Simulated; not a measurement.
# V_O in SrO (Fm-3m), charge −1

Aim: the structure, spin and electronic states of V_O in SrO (Fm-3m) with charge −1. The model is a cell of 64 host atoms with 1 O taken out.

Program: an electronic-structure code. Level of theory: plane-wave PAW DFT, r2SCAN; relaxation and single points of a defect supercell at fixed charge in a uniform background. Results are calculated unless marked as measured.

### Step 1. The starting structure

The cell holds 63 atoms: 32 Sr and 31 O. Its edges and angles: a = 10.321 Å, b = 10.321 Å, c = 10.321 Å, α = 90.0°, β = 90.0°, γ = 90.0°. It derives from SrO (space group Fm-3m). Nearest the centre at fractional (0.500, 0.500, 0.500): Sr27 at 2.58 Å, Sr59 at 2.58 Å, Sr58 at 2.58 Å, Sr57 at 2.58 Å, Sr49 at 2.58 Å, Sr42 at 2.58 Å, O23 at 3.65 Å, O16 at 3.65 Å. The cell carries charge −1.

Coordinates:

```xyz
63
Lattice="10.3205 0.0000 0.0000 0.0000 10.3205 0.0000 0.0000 0.0000 10.3205" Properties=species:S:1:pos:R:3 pbc="T T T"
Sr    0.0000    0.0000    2.5801
Sr    0.0000    2.5801    0.0000
Sr    2.5801    0.0000    0.0000
Sr    2.5801    2.5801    2.5801
O     0.0000    0.0000    0.0000
O     0.0000    2.5801    2.5801
O     2.5801    0.0000    2.5801
O     2.5801    2.5801    0.0000
Sr    0.0000    0.0000    7.7404
Sr    0.0000    2.5801    5.1603
Sr    2.5801    0.0000    5.1603
Sr    2.5801    2.5801    7.7404
O     0.0000    0.0000    5.1603
O     0.0000    2.5801    7.7404
O     2.5801    0.0000    7.7404
O     2.5801    2.5801    5.1603
Sr    0.0000    5.1603    2.5801
Sr    0.0000    7.7404    0.0000
Sr    2.5801    5.1603    0.0000
Sr    2.5801    7.7404    2.5801
O     0.0000    5.1603    0.0000
O     0.0000    7.7404    2.5801
O     2.5801    5.1603    2.5801
O     2.5801    7.7404    0.0000
Sr    0.0000    5.1603    7.7404
Sr    0.0000    7.7404    5.1603
Sr    2.5801    5.1603    5.1603
Sr    2.5801    7.7404    7.7404
O     0.0000    5.1603    5.1603
O     0.0000    7.7404    7.7404
O     2.5801    5.1603    7.7404
O     2.5801    7.7404    5.1603
Sr    5.1603    0.0000    2.5801
Sr    5.1603    2.5801    0.0000
Sr    7.7404    0.0000    0.0000
Sr    7.7404    2.5801    2.5801
O     5.1603    0.0000    0.0000
O     5.1603    2.5801    2.5801
O     7.7404    0.0000    2.5801
O     7.7404    2.5801    0.0000
Sr    5.1603    0.0000    7.7404
Sr    5.1603    2.5801    5.1603
Sr    7.7404    0.0000    5.1603
Sr    7.7404    2.5801    7.7404
O     5.1603    0.0000    5.1603
O     5.1603    2.5801    7.7404
O     7.7404    0.0000    7.7404
O     7.7404    2.5801    5.1603
Sr    5.1603    5.1603    2.5801
Sr    5.1603    7.7404    0.0000
Sr    7.7404    5.1603    0.0000
Sr    7.7404    7.7404    2.5801
O     5.1603    5.1603    0.0000
O     5.1603    7.7404    2.5801
O     7.7404    5.1603    2.5801
O     7.7404    7.7404    0.0000
Sr    5.1603    5.1603    7.7404
Sr    5.1603    7.7404    5.1603
Sr    7.7404    5.1603    5.1603
Sr    7.7404    7.7404    7.7404
O     5.1603    7.7404    7.7404
O     7.7404    5.1603    7.7404
O     7.7404    7.7404    5.1603
```

The host's dielectric constants go in as inputs: 3.86 for the electrons alone, 21.43 with the ions, computed on the host (DFPT, PBEsol, on the r2SCAN cell), and a cell off the functional's own equilibrium shifts the ionic part.

The cell's shortest repeat is 10.3 Å.

The total moment is held at 1 μB.

### Step 2. Geometry, r2SCAN

Random displacements of about 0.05 Å break the site symmetry at the start, so that the relaxation can reach a distorted minimum if there is one. Forces are taken at one point at (¼, ¼, ¼). The cell holds 1 electron more than the neutral one, with a uniform background that keeps it neutral on the whole. The electron count is odd, so at least one spin is unpaired; this run locks the moment at 1 μB.

Contents of qm1_M1.relax/input.yaml:

```yaml
crystal:
  lattice:
    - [5.16027195, 0.0, 0.0]
    - [0.0, 5.16027195, 0.0]
    - [0.0, 0.0, 5.16027195]
  atoms:
    - { symbol: Sr, position: [0.0, 0.0, 0.5] }
    - { symbol: Sr, position: [0.0, 0.5, 0.0] }
    - { symbol: Sr, position: [0.5, 0.0, 0.0] }
    - { symbol: Sr, position: [0.5, 0.5, 0.5] }
    - { symbol: O, position: [0.0, 0.0, 0.0] }
    - { symbol: O, position: [0.0, 0.5, 0.5] }
    - { symbol: O, position: [0.5, 0.0, 0.5] }
    - { symbol: O, position: [0.5, 0.5, 0.0] }
  supercell: [2, 2, 2]
  defects: [{ vacancy: 60 }]
total_charge: -1
basis:
  ecutwfc: 500
  xc_grid: 2
hamiltonian:
  xc: r2scan
  pseudopotentials: { kind: paw, paw: { folder: soft_1 } }
kpoints:
  mp_grid: { grid: [1, 1, 1], shift: [0.25, 0.25, 0.25] }
magnetization:
  spin_polarized: true
  initial_magnetization: 1
  spin_locking: { lock_magnetization: hard }
scf:
  occupations: { method: fixed }
  max_iter: 60
output:
  forces: true
  charged_corrections: { epsilon: 3.86, static_epsilon: 21.43 }
relax:
  f_tol: 0.02
  max_steps: 80
  random_displacement: { amplitude: 0.05, seed: 4724 }
checkpoint:
  write: "../qm1_M1.relax.run"
  compress: false
  write_wavefunctions: true
  write_every: 100000
```

The run is started by

```console
$ dft run input.yaml --threads 4 --pin off --max-ram 15073MiB --backend cpu --events-out ev --progress --plain --runs-dir out
```

Numbers of over 12 decimals in the logs are rounded to 6 here.

The program printed:

```text
[... repeated set-up lines and file paths are left out, and long positions are rounded to six places ...]
Warning: This run holds its total moment fixed (magnetization.spin_locking.lock_magnetization: hard) and mixes its density by anderson or broyden (scf.mixing.algorithm, typed or taken by auto). [...]
Engine: dft, aarch64-unknown-linux-gnu
Pseudopotentials: kind: paw
Pseudopotential: Sr, paw, valence charge 10, recommended cutoff 500 eV (meta_gga), soft_1/Sr.paw
Pseudopotential: O, paw, valence charge 6, recommended cutoff 500 eV (meta_gga), soft_1/O.paw
Functional definition: r2SCAN
  parameter k0 = 0.174
  parameter k1 = 0.065
  parameter a1 = 4.9479
  exchange = r2scan_x(k0 = k0, k1 = k1, a1 = a1)
  correlation = r2scan_c
Crystal: 63 atoms, lattice volume = 1099.279 Å³
Basis set: ecut = 500 eV, 28017 PW (Γ), exchange–correlation on 160×160×160 points (8 copies of the dense FFT grid, shifted against one another)
Bands: 317, of which v1, the nominal top of the filled ones, is band 254 counted from 1 (253 counted from 0)
Symmetry: 1 space group operations
k-points: 1
Non-local potential: Sr, projectors of the file, l = 0: 3, l = 1: 2, l = 2: 2
Non-local potential: O, projectors of the file, l = 0: 2, l = 1: 2, l = 2: 1
PAW form: soft (Blöchl's): semilocal exchange-correlation on the pseudo side does not see the compensation charge
PAW frozen core: Sr, regenerated for the run's functional (the file was generated under x = pbe(κ = 0.804, μ = 0.219515), c = pbe(β = 0.066725))
PAW frozen core: O, regenerated for the run's functional (the file was generated under x = pbe(κ = 0.804, μ = 0.219515), c = pbe(β = 0.066725))
PAW one-centre angular grid: Sr, 302 points (default); XC on 160 Gauss nodes
PAW one-centre angular grid: O, 302 points (default); XC on 160 Gauss nodes
Initial density: superposition of atomic densities (chi_scale 0.1, normalization cell, long waves kept (reshape's long-wave potential 0.40 eV rms))
Starting moments: Σ|m| = 1 μB on 63 of 63 sites
Initial wavefunctions: pseudopotential atomic-orbital guess
Functional: x = r2scan, c = r2scan; τ floored in thin density (d = 2e-4 eV/Å³)
SCF iter   1: F=—  HF=-131485.270132 eV  |F-HF|=—  |Δ(HF+E_count)|=         —  Δρ=4.13e-2 (↑4.13e-2 ↓4.06e-2)  dr2=6.78e1  dr2_τ=5.85e-1  dr2_m=2.02e-2  M=1.000 μB ∫|m|=1.028 μB  β_m=1.20  ethr=3.10e-3  ⟨swp⟩=7.0  Hψ=2282  notcnv=0  defer=110
preconditioner: auto → Resta (q_TF=auto, 2.398 Å⁻¹)  ε∞=3.3  [insulator: Δε(μ)=0.115 eV  Ē_g=15.624 eV  n_scr=250 (ndim 8)  ℏωp=23.6 eV  f_vac=0.000  ε∞_Penn≈3.3]
spin=Collinear: Resta preconditioning applied to the charge; magnetization (m = ρ↑ − ρ↓) channel mixes plain (no charge-response kernel on spin).
SCF iter   2: F=—  HF=-131479.137535 eV  |F-HF|=—  |Δ(HF+E_count)|=    6.13e0  Δρ=1.53e-2 (↑1.53e-2 ↓1.53e-2)  dr2=1.29e1  dr2_τ=2.53e-1  dr2_m=1.90e-3  M=1.000 μB ∫|m|=1.118 μB  β_m=1.20  ethr=3.10e-3  ⟨swp⟩=4.5  Hψ=1344  notcnv=0  defer=122  κ⁻¹=1.0e0(r=1)
SCF iter   3: F=—  HF=-131479.389631 eV  |F-HF|=—  |Δ(HF+E_count)|=   2.52e-1  Δρ=9.83e-3 (↑9.77e-3 ↓9.83e-3)  dr2=5.66e0  dr2_τ=4.07e-2  dr2_m=1.24e-3  M=1.000 μB ∫|m|=1.162 μB  β_m=1.20  ethr=2.55e-3  ⟨swp⟩=3.0  Hψ=693  notcnv=0  defer=122  κ⁻¹=3.3e-2(r=2)
SCF iter   4: F=—  HF=-131480.962658 eV  |F-HF|=—  |Δ(HF+E_count)|=    1.57e0  Δρ=3.96e-3 (↑3.96e-3 ↓3.91e-3)  dr2=8.57e-1  dr2_τ=5.87e-3  dr2_m=6.92e-4  M=1.000 μB ∫|m|=1.193 μB  β_m=1.20  ethr=1.12e-3  ⟨swp⟩=5.0  Hψ=1205  notcnv=0  defer=122  κ⁻¹=6.8e-3(r=3)
SCF iter   5: F=—  HF=-131481.086258 eV  |F-HF|=—  |Δ(HF+E_count)|=   1.24e-1  Δρ=2.26e-3 (↑2.22e-3 ↓2.26e-3)  dr2=2.50e-1  dr2_τ=2.32e-3  dr2_m=2.30e-4  M=1.000 μB ∫|m|=1.173 μB  β_m=1.20  ethr=1.69e-4  ⟨swp⟩=2.0  Hψ=686  notcnv=0  defer=123  κ⁻¹=1.6e-3(r=4)
SCF iter   6: F=—  HF=-131481.133527 eV  |F-HF|=—  |Δ(HF+E_count)|=   4.73e-2  Δρ=7.96e-4 (↑7.72e-4 ↓7.96e-4)  dr2=1.88e-2  dr2_τ=3.59e-4  dr2_m=2.51e-4  M=1.000 μB ∫|m|=1.155 μB  β_m=1.20  ethr=4.93e-5  ⟨swp⟩=4.5  Hψ=915  notcnv=0  defer=123  κ⁻¹=1.0e-4(r=5)
SCF iter   7: F=—  HF=-131481.140154 eV  |F-HF|=—  |Δ(HF+E_count)|=   6.63e-3  Δρ=4.07e-4 (↑4.07e-4 ↓3.93e-4)  dr2=5.82e-3  dr2_τ=9.13e-5  dr2_m=5.79e-5  M=1.000 μB ∫|m|=1.167 μB  β_m=1.20  ethr=3.71e-6  ⟨swp⟩=2.5  Hψ=986  notcnv=0  defer=123  κ⁻¹=7.0e-5(r=6)
SCF iter   8: F=—  HF=-131481.139496 eV  |F-HF|=—  |Δ(HF+E_count)|=   6.58e-4  Δρ=1.48e-4 (↑1.48e-4 ↓1.44e-4)  dr2=6.25e-4  dr2_τ=1.74e-5  dr2_m=9.13e-6  M=1.000 μB ∫|m|=1.173 μB  β_m=1.20  ethr=1.15e-6  ⟨swp⟩=3.0  Hψ=966  notcnv=0  defer=123  κ⁻¹=1.7e-5(r=7)
SCF iter   9: F=—  HF=-131481.139925 eV  |F-HF|=—  |Δ(HF+E_count)|=   4.29e-4  Δρ=7.40e-5 (↑7.40e-5 ↓7.02e-5)  dr2=1.47e-4  dr2_τ=3.19e-6  dr2_m=1.47e-6  M=1.000 μB ∫|m|=1.170 μB  β_m=1.20  ethr=1.23e-7  ⟨swp⟩=3.0  Hψ=933  notcnv=0  defer=123  κ⁻¹=1.6e-6(r=8)
SCF iter  10: F=—  HF=-131481.140007 eV  |F-HF|=—  |Δ(HF+E_count)|=   8.25e-5  Δρ=4.03e-5 (↑3.90e-5 ↓4.03e-5)  dr2=3.76e-5  dr2_τ=9.01e-7  dr2_m=5.55e-7  M=1.000 μB ∫|m|=1.169 μB  β_m=1.20  ethr=2.90e-8  ⟨swp⟩=4.0  Hψ=904  notcnv=0  defer=123  κ⁻¹=3.9e-6(r=8)
SCF iter  11: F=—  HF=-131481.140028 eV  |F-HF|=—  |Δ(HF+E_count)|=   2.05e-5  Δρ=1.60e-5 (↑1.43e-5 ↓1.60e-5)  dr2=8.03e-6  dr2_τ=1.27e-7  dr2_m=8.96e-8  M=1.000 μB ∫|m|=1.169 μB  β_m=1.20  ethr=1.97e-9  ⟨swp⟩=6.5  Hψ=2044  notcnv=0  κ⁻¹=9.3e-7(r=8)
SCF iter  12: F=-131481.140031 eV  HF=-131481.140031 eV  |F-HF|=1.70e-7  |Δ(HF+E_count)|=   3.34e-6  Δρ=6.06e-6 (↑6.05e-6 ↓6.06e-6)  dr2=1.59e-6  dr2_τ=2.35e-8  dr2_m=1.93e-8  M=1.000 μB ∫|m|=1.169 μB  ethr=1.58e-9  ⟨swp⟩=6.0  Hψ=1664  notcnv=0
SCF 1 converged in 12 iterations: F = -131481.140031 eV  dr2 = 1.59e-6
  greatest PAW one-centre occupation: 0.989 electrons in one spin orbital (limit 2), on the Sr atom at site 26 (counted from 0), in its partial waves of l = 0
relax step   1: F+E_penalty+E_count = -131481.14003139 eV  Δ(F+E_penalty+E_count) = +0.000e0 eV  max|allowed force component| = 8.589e-1 eV/Å  Δτ_max = 0.0000 Å  (12 SCF iters, dr2 threshold 1.00e-5 eV, accepted)
[... the SCF cycles and remarks between the steps are left out from here to the last step ...]
relax step   2: F+E_penalty+E_count = -131481.33946639 eV  Δ(F+E_penalty+E_count) = -1.994e-1 eV  max|allowed force component| = 1.077e0 eV/Å  Δτ_max = 0.1949 Å  (9 SCF iters, dr2 threshold 4.61e-5 eV, accepted)
relax step   3: F+E_penalty+E_count = -131481.76209728 eV  Δ(F+E_penalty+E_count) = -4.226e-1 eV  max|allowed force component| = 4.312e-2 eV/Å  Δτ_max = 0.0935 Å  (7 SCF iters, dr2 threshold 7.24e-5 eV, accepted)
[...]
SCF iter   4: F=—  HF=-131481.768367 eV  |F-HF|=—  |Δ(HF+E_count)|=   6.09e-5  Δρ=2.70e-5 (↑2.68e-5 ↓2.70e-5)  dr2=3.39e-5  dr2_τ=4.68e-7  dr2_m=8.79e-9  M=1.000 μB ∫|m|=1.164 μB  β_m=1.20  ethr=5.78e-8  ⟨swp⟩=3.0  Hψ=901  notcnv=0  defer=122  κ⁻¹=4.5e-4(r=3)
SCF iter   5: F=—  HF=-131481.764798 eV  |F-HF|=—  |Δ(HF+E_count)|=   3.57e-3  Δρ=1.52e-5 (↑1.52e-5 ↓1.50e-5)  dr2=1.16e-5  dr2_τ=1.19e-7  dr2_m=6.51e-9  M=1.000 μB ∫|m|=1.164 μB  β_m=1.20  ethr=6.69e-9  ⟨swp⟩=3.0  Hψ=962  notcnv=0  defer=116  κ⁻¹=2.9e-4(r=4)
SCF iter   6: F=—  HF=-131481.764801 eV  |F-HF|=—  |Δ(HF+E_count)|=   2.85e-6  Δρ=5.36e-6 (↑5.17e-6 ↓5.36e-6)  dr2=9.80e-7  dr2_τ=2.37e-8  dr2_m=5.09e-9  M=1.000 μB ∫|m|=1.164 μB  β_m=1.20  ethr=2.28e-9  ⟨swp⟩=2.5  Hψ=1018  notcnv=0  defer=116  κ⁻¹=5.0e-5(r=5)
SCF iter   7: F=—  HF=-131481.764802 eV  |F-HF|=—  |Δ(HF+E_count)|=   3.52e-7  Δρ=3.02e-6 (↑2.94e-6 ↓3.02e-6)  dr2=2.19e-7  dr2_τ=6.56e-9  dr2_m=1.16e-9  M=1.000 μB ∫|m|=1.164 μB  β_m=1.20  ethr=1.93e-10  ⟨swp⟩=2.0  Hψ=899  notcnv=0  defer=116  κ⁻¹=8.5e-6(r=6)
SCF iter   8: F=—  HF=-131481.764802 eV  |F-HF|=—  |Δ(HF+E_count)|=   1.25e-7  Δρ=1.42e-6 (↑1.42e-6 ↓1.37e-6)  dr2=3.99e-8  dr2_τ=1.59e-9  dr2_m=5.98e-10  M=1.000 μB ∫|m|=1.164 μB  β_m=1.20  ethr=1.97e-11  ⟨swp⟩=5.0  Hψ=1755  notcnv=0  κ⁻¹=2.0e-6(r=7)
SCF iter   9: F=-131481.764802 eV  HF=-131481.764802 eV  |F-HF|=3.03e-9  |Δ(HF+E_count)|=   2.07e-8  Δρ=5.71e-7 (↑5.62e-7 ↓5.71e-7)  dr2=8.19e-9  dr2_τ=1.83e-10  dr2_m=9.18e-11  M=1.000 μB ∫|m|=1.164 μB  ethr=7.87e-12  ⟨swp⟩=4.0  Hψ=1586  notcnv=0
SCF 5 converged in 9 iterations: F = -131481.764802 eV  dr2 = 8.19e-9
relax step   5: F+E_penalty+E_count = -131481.76480173 eV  Δ(F+E_penalty+E_count) = -2.699e-3 eV  max|allowed force component| = 9.316e-3 eV/Å  Δτ_max = 0.0107 Å  (9 SCF iters, accepted)
NSCF: frozen V_eff on 1 k-points
the band table was solved once a step of the walk had ended and its energy, with any forces and stress, was formed, with the checks that follow a solve (3173 applications of the Hamiltonian). They found nothing against the state; [...]
iter 1 solved again at ethr=1.68e-12 eV; its pass at ethr=3.10e-3 eV (dr2=8.53e-9 eV) is discarded
SCF iter   1: F=—  HF=-131481.764802 eV  |F-HF|=—  |Δ(HF+E_count)|=         —  Δρ=5.70e-7 (↑5.61e-7 ↓5.70e-7)  dr2=8.21e-9  dr2_τ=1.82e-10  dr2_m=9.15e-11  M=1.000 μB ∫|m|=1.164 μB  β_m=1.20  ethr=1.68e-12  ⟨swp⟩=2.0  Hψ=2246  notcnv=0
SCF iter   2: F=-131481.764802 eV  HF=-131481.764802 eV  |F-HF|=2.47e-9  |Δ(HF+E_count)|=   1.46e-9  Δρ=4.13e-7 (↑4.13e-7 ↓4.09e-7)  dr2=4.66e-9  dr2_τ=9.45e-11  dr2_m=6.15e-12  M=1.000 μB ∫|m|=1.164 μB  ethr=1.62e-12  ⟨swp⟩=2.0  Hψ=1085  notcnv=0
SCF 6 converged in 2 iterations: F = -131481.764802 eV  dr2 = 4.66e-9
NSCF: frozen V_eff on 1 k-points
the band table was solved once a step of the walk had ended and its energy, with any forces and stress, was formed, with the checks that follow a solve (2043 applications of the Hamiltonian). They found nothing against the state; [...]
SCF converged after 2 iterations
Stability not checked: this state was not tested for a lower state beside it, because the mixer in use, unlike msr1, does not test its closes by its own steps (another_mixer; see scf.mixing.algorithm and scf.lower_state_search)
Magnetization: 1.0000 μB (254.0000 up, 253.0000 down)
Absolute magnetization: 1.1580 μB (∫|ρ↑−ρ↓|, with the PAW one-centre terms)
Spin contamination: 0.0018 ħ² per cell (⟨S²⟩ above its minimum at these occupations)
Per-site moments (μB) at R_I (Å): [(0.00727691, 1.063116), (0.00728036, 1.063069), (0.00727983, 1.062490), [... 60 left out ...]
Free energy (F): -131481.764802 eV
Harris-Foulkes:  -131481.764802 eV  (|F-HF|=2.47e-9)
Internal energy: -131481.764802 eV  (E = F + TS)
E sigma→0 (E₀):  -131481.764802 eV
Fermi energy:    11.627487 (↑ 11.627487, ↓ 10.664128) eV
--- Per-component energies (eV) ---
  E_band       = -2313.038839
  E_kinetic    = 12827.439859
  E_local      = -28573.795433  (includes V_loc(G=0)·N_el)
  E_nonlocal   = 9046.665808
  E_hartree    = 7697.387329
  E_xc         = -7554.943748
  E_vxc        = -8733.366040  (∫ρ·V_xc dr)
  E_paw        = -91878.042167  (= ΣΔE_a)
  E_vpaw       = -2774.022503  (= ΣTr[D̂ρ^β])
  E_aug_tail   = 0.008688  (compensation charges beyond the density's cutoff)
  E_vtau       = 499.255881  (kinetic-family band-sum trace: ∫τ·v_τ [+ j·A + Jᵃ·Aᵃ] dr)
  E_ewald      = -33040.821804
  E_core_change = -5.663333  (= ΣΔE_core)
  E_smearing   = -0.000000  (= −TS)
  E_closure    = -0.000000  (closes the sum)
  E_deformation_potential = -18.491782  (in the stress; not in F)
  Σ components = -131481.764802   (vs F -131481.764802, Δ=0.00e0)
--- Forces (eV/Å), atoms counted from 1 ---
  atom   1  Sr    -0.00142838    -0.00004670    -0.00285562
  atom   2  Sr    -0.00099943    -0.00018491    -0.00066520
  [... 13 atoms left out ...]
  atom  16  O     -0.00291954    -0.00058654    -0.00643719
  [... 6 atoms left out ...]
  atom  23  O     -0.00226343    -0.00259758    -0.00169034
  [... 3 atoms left out ...]
  atom  27  Sr     0.00310717     0.00220303     0.00044802
  [... 14 atoms left out ...]
  atom  42  Sr     0.00024246     0.00059644    -0.00064896
  [... 3 atoms left out ...]
  atom  46  O      0.00165879    -0.00346388     0.00456761
  [... 1 atom left out ...]
  atom  48  O      0.00256526    -0.00680983    -0.00286875
  atom  49  Sr     0.00185210     0.00269064     0.00195608
  [... 7 atoms left out ...]
  atom  57  Sr    -0.00361104     0.00392295    -0.00183242
  atom  58  Sr    -0.00270443    -0.00503111    -0.00076540
  atom  59  Sr    -0.00057767    -0.00045881    -0.00422738
  [... 4 atoms left out ...]
  max |Σ_I F_I| component: 6.57e-2 eV/Å
--- Charged-cell corrections in eV (Makov–Payne, q = -1.000 e, ε = 21.430) ---
  F (periodic)     = -131481.764802  (uncorrected; the corrections below are reported, never added to it)
  E_corr1          = +0.092364  (monopole, q²α_M/2εL)
  F Makov-Payne    = -131481.672438  (F + E_corr1; no measured alignment; for a localised charge, not one spread in a band: unchecked)
  no potential alignment in this run, which stands beside a crystal: run the host's input off dft write-host-input, and read the two finished runs by dft place-levels (neither reads a slab, a wire or a sheet, whose cell leaves a vacuum)
--- Band table (eV) ---
  k-point 0 ↑: bands = ["-25.9177", "-25.8760", "-25.8727", "-25.8725", [... 309 left out ...] "15.4213", "15.5260", "15.5425", "15.5428"]
  k-point 0 ↓: bands = ["-25.9087", "-25.8668", "-25.8638", "-25.8636", [... 309 left out ...] "15.4508", "15.5583", "15.5721", "15.5724"]
--- Relaxed structure (5 steps of the walk, 5 accepted, 0 SCFs on fresh bases) ---
  F+E_penalty+E_count = -131481.76480173 eV   max|allowed force component| = 9.316e-3 eV/Å
  atoms:
    - { symbol: Sr, position: [-0.000315, -1.9727046854010244e-5, 0.249222] }
    - { symbol: Sr, position: [-0.000319, 0.249639, -0.000458] }
    [... 13 atoms left out ...]
    - { symbol: O, position: [0.248070, 0.248336, 0.500062] }
    [... 6 atoms left out ...]
    - { symbol: O, position: [0.248039, 0.500444, 0.247911] }
    [... 3 atoms left out ...]
    - { symbol: Sr, position: [0.242904, 0.499893, 0.499475] }
    [... 14 atoms left out ...]
    - { symbol: Sr, position: [0.499587, 0.243249, 0.499446] }
    [... 3 atoms left out ...]
    - { symbol: O, position: [0.499615, 0.248907, 0.750597] }
    [... 1 atom left out ...]
    - { symbol: O, position: [0.750748, 0.248980, 0.499609] }
    - { symbol: Sr, position: [0.499547, 0.499883, 0.242794] }
    [... 7 atoms left out ...]
    - { symbol: Sr, position: [0.499831, 0.500012, 0.756338] }
    - { symbol: Sr, position: [0.499828, 0.756811, 0.499650] }
    - { symbol: Sr, position: [0.756462, 0.500099, 0.499681] }
    [... 4 atoms left out ...]
```

The job ended after 5.2 min (4 threads of Arm Neoverse V2, shared host; peak memory 4.9 GiB; 21 min of CPU time).

The steps of the relaxation:

```
step  energy less that of the first step (eV)  largest force component (eV/Å)
   1                                   0.0000                          0.8589
   2                                  -0.1994                          1.0767
   3                                  -0.6221                          0.0431
   4                                  -0.6221                          0.0431
   5                                  -0.6248                          0.0093
```

The atoms that moved most (Å, from the sites as typed, ahead of the random displacement, the mean shift of all atoms taken out):

```
atom      dx      dy      dz  length
Sr58   0.001   0.070   0.001   0.070
Sr57   0.002   0.000   0.070   0.070
Sr27  -0.070  -0.001  -0.001   0.070
Sr59   0.070   0.001   0.001   0.070
Sr49  -0.001  -0.001  -0.070   0.070
Sr42  -0.001  -0.070  -0.001   0.070
 O62   0.018  -0.004   0.017   0.025
 O23  -0.017   0.005  -0.017   0.024
```

The largest force component ends at 0.0093 eV/Å, within the tolerance of 0.02 eV/Å. The energy fell by 0.62 eV, counted from the randomly displaced start.

Neighbours of the ideal centre at the end:

```
atom  distance (Å)
Sr57         2.646
Sr59         2.647
Sr42         2.650
Sr58         2.650
Sr27         2.653
Sr49         2.655
 O46         3.661
 O48         3.662
 O31         3.662
 O55         3.664
 O32         3.665
 O54         3.667
 O62         3.668
 O61         3.669
 O63         3.670
 O38         3.674
```

[end of part 1 of 2]

[Logs are printed without paths, hosts, clocks, repeated set-up lines and the standing remarks that a program may print on its own settings, such as how far it seeks lower states.]

[Hosts, paths, dates, database ids (printed as entryN), source tags and the programs' standing remarks are cut or masked in the printed files.]

[A defect's name tells the site on which it was built; relaxed atoms can leave that site.]

[For some hosts the program warned that the k-mesh of the response run may be too coarse for force constants and the static dielectric constant; such warnings are not shown here.]
